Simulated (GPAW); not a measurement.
# CdTe (P6_3mc): G0W0 with GPAW, start to end, part 2 of 2

Aim: the G0W0 gap of CdTe (P6_3mc) on LDA, step by step.

GPAW 26.7.0; LDA and many-body steps on it, plane waves. Known limits of the many-body steps: not at the basis limit; no spin-orbit coupling; coarse k mesh.

So far. Step 3 (Bands along the symmetry lines): The gap is 0.434 eV, as in the run before at this level. Step 4 (Empty states on the mesh, 3×3×2 mesh, 917 bands): On this mesh the gap is 0.434 eV.

## Step 5: Screening and self-energy, 3×3×2 mesh, 421 bands, screening to 120 eV

Now the one-shot GW correction: screening in the RPA, then the self-energy of the levels asked for.

This step: G0W0 on LDA, plane waves, PAW.

File run.py:

```python
import json
import numpy as np
from gpaw.mpi import world
from gpaw.response.g0w0 import G0W0

gw = G0W0('full.gpw',
    filename='gw',
    kpts=[0],
    bands=(16, 20),
    ecut=120,
    nbands=421,
    integrate_gamma='WS',
    ppa=True)
gw.calculate()
res = {mode: {k: v for k, v in r.items() if k != 'sigma_eskwn'}
       for mode, r in gw.all_results.items()}

if world.rank == 0:
    with open('result.json', 'w') as f:
        json.dump(res, f, default=lambda x: x.tolist())
```

The run is started by

```sh
> mpirun -n 4 gpaw python run.py
```

Numbers of over 12 decimals in the logs are rounded to 6 here.

The log of the run:

```text
Using integrator: PointIntegrator
FrequencyGridDescriptor(from 0.000+0.000j to 0.000+27.211j eV, 2 points)
Nonperiodic BCs:  [False False False]
Using integrator: PointIntegrator
FrequencyGridDescriptor(from 0.000+0.000j to 0.000+27.211j eV, 2 points)
Nonperiodic BCs:  [False False False]
  ___  _ _ _
 |   || | | |
 | | || | | |
 |__ ||_____|
 |___|

BZ k-points: Symmetries present (total): 6

  [... matrices ...]
18 k-points: 3 x 3 x 2 Monkhorst-Pack grid + [0.000000,0.000000,1/4]
6 k-points in the irreducible part of the Brillouin zone
       k-points in crystal coordinates                weights
   0:     0.00000000    0.00000000    0.00000000          1/18
   1:     0.00000000    0.00000000    0.50000000          1/18
   2:     0.33333333    0.00000000    0.00000000          6/18
   3:     0.33333333    0.00000000    0.50000000          6/18
   4:     0.33333333    0.33333333    0.00000000          2/18
   5:     0.33333333    0.33333333    0.50000000          2/18

Distributing spins, k-points and bands (1 x 1 x 4) over 4 processes
Number of blocks: 1

Quasi particle states:
k-points (IBZ indices): [0]
Band range: (16, 20)
  [... matrices ...]
Computational parameters:
Plane wave cut-off: 120 eV
Number of bands: 421
Coulomb cutoff: None
Broadening: 0.1 eV

fxc modes: GW
Kernel: RPA
Using Godby-Needs plasmon-pole approximation:
  Fitting energy: i*E0, E0 = 1.000 Hartree
Summing all q:

Calculating screened Coulomb potential
No Coulomb truncation
FrequencyGridDescriptor(from 0.000+0.000j to 0.000+27.211j eV, 2 points)
Removing empty qpoint cache files...

Calculating chi0 body with:
    Ground state adapter containing:
    Number of spins: 1
    Number of kpoints: 18
    Number of irreducible kpoints: 6
    Number of completely occupied states: 18
    Number of partially occupied states: 18
    Occupied states memory: 6.328125 M / cpu

    Linear response parametrization:
    q_c: [0.0, 0.0, 0.0]
    Number of frequency points: 2
    Planewave cutoff: 120.0
    Number of bands: 421
    Number of planewaves: 391
    Broadening (eta): 1e-06
    comm.size: 4
    kncomm.size: 4
    blockcomm.size: 1

    Memory estimate of potentially large arrays:
        chi0_wGG: 4.665558 M / cpu
Integrating chi0 body.

Symmetries of q_c:
    Direct symmetries (Uq -> q): 6
    Indirect symmetries (TUq -> q): 6
In total 12 allowed symmetries.

  [... matrices ...]
6 groups of equivalent kpoints. 66.666667% reduction.

Integral kind: response function
Integrating chi0 head and wings.

Symmetries of q_c:
    Direct symmetries (Uq -> q): 6
    Indirect symmetries (TUq -> q): 6
In total 12 allowed symmetries.

  [... matrices ...]
6 groups of equivalent kpoints. 66.666667% reduction.

Integral kind: response function wings

Calculating chi0 body with:
    Ground state adapter containing:
    Number of spins: 1
    Number of kpoints: 18
    Number of irreducible kpoints: 6
    Number of completely occupied states: 18
    Number of partially occupied states: 18
    Occupied states memory: 6.328125 M / cpu

[... the further q-points ...]

Results:
f:      Occupation numbers
eps:     KS-eigenvalues [eV]
vxc:     KS vxc [eV]
exx:     Exact exchange [eV]
sigma:   Self-energies [eV]
dsigma:  Self-energy derivatives
Z:       Renormalization factors
qp:      QP-energies [eV]

k-point 0 (0): (0.000, 0.000, 0.000)                GW
band       f     eps     vxc     exx   sigma  dsigma       Z      qp
                                                                   GW
  16   1.000   3.055 -16.051 -17.801   1.432  -0.275   0.784   2.805
  17   1.000   3.055 -16.051 -17.801   1.432  -0.275   0.784   2.805
  18   0.000   3.489 -13.846  -9.547  -3.499  -0.254   0.797   4.126
  19   0.000   4.496 -12.556  -8.162  -3.761  -0.257   0.796   4.999
```

Run time: 98 s. Hardware: 4 MPI ranks of Intel Xeon Platinum 8488C (Sapphire Rapids), shared host; peak memory 2.1 GiB.

Numbers from this step:

```
G0W0 gap on the points computed              : 1.321 eV
least direct G0W0 gap on the computed points : 1.321 eV
Z at the valence top                         : 0.7843
Z at the conduction bottom                   : 0.7972
starting gap on the mesh                     : 0.4341 eV
k of the valence top                         : 0, 0, 0
k of the conduction bottom                   : 0, 0, 0
```

The gap on the mesh goes from 0.43 eV to 1.32 eV, a correction of +0.89 eV.

Limits: finite bands, cutoff and mesh; no spin-orbit coupling; coarse k mesh. v1 is the top filled band, c1 the lowest empty one. The levels before and after the correction (eV, zero at the valence-band top of each column):

```tsv
	conduction bottom	valence top
Kohn-Sham	0.43	0.00
G0W0	1.32	0.00
```

```tsv
	level	energy (eV)
Kohn-Sham	Γ v2-v1	0.000
Kohn-Sham	Γ c1	0.434
Kohn-Sham	Γ c2	1.440
G0W0	Γ v2-v1	0.000
G0W0	Γ c1	1.321
G0W0	Γ c2	2.194
```

## Step 6: Where the time went

Times are wall times on 4 MPI ranks of Intel Xeon Platinum 8488C (Sapphire Rapids), shared host, good to a factor of about two.

```tsv
step	time	share	memory (GiB)
ground state	9.2 s	5 %	0.8
bands along the symmetry lines	19 s	11 %	0.96
empty states on the mesh	43 s	26 %	3.3
screening and self-energy	98 s	58 %	2.1
```

## Step 7: Outcome

```
LDA gap              : 0.43 eV, direct
G0W0 gap on the mesh : 1.32 eV
GW settings          : 3×3×2 mesh, 421 bands, screening to 120 eV, Godby-Needs plasmon pole
known limits         : not at the basis limit; no spin-orbit coupling; coarse k mesh
```

G0W0 moves the gap on the mesh from 0.43 eV to 1.32 eV (+0.89 eV), with Z of 0.78 and 0.80 at the edges. Only 1 of the mesh's irreducible points was corrected, so a valley elsewhere could overtake. The dearest step here is «screening and self-energy». Bands and cutoff are finite, so the gap is not at the basis limit. The miss can reach some tenths of an eV and take either sign; the mesh is an error of its own. These stock PAW sets were not made for GW; the filled d or f shell of Te lies in the frozen core, which bears on start and correction. In the G0W0 run levels were corrected at 1 k point alone, so a gap called «on the mesh» is the least over those, and an edge elsewhere would be missed. The 3×3×2 mesh is coarse for this cell, which bears on the long-range parts of exchange and screening. The many-body steps are scalar-relativistic: spin-orbit coupling is not in them.

[Paths, hosts, dates, memory and timing lines, banners, echoed tables and standing remarks are left out of the program output.]

[Logs are printed without paths, hosts, clocks, repeated set-up lines and the standing remarks that a program may print on its own settings, such as how far it seeks lower states.]

[Runs of the session that timed out or met a known fault of the program may be left out.]

[Hosts, paths, dates, database ids (printed as entryN), source tags and the programs' standing remarks are cut or masked in the printed files.]
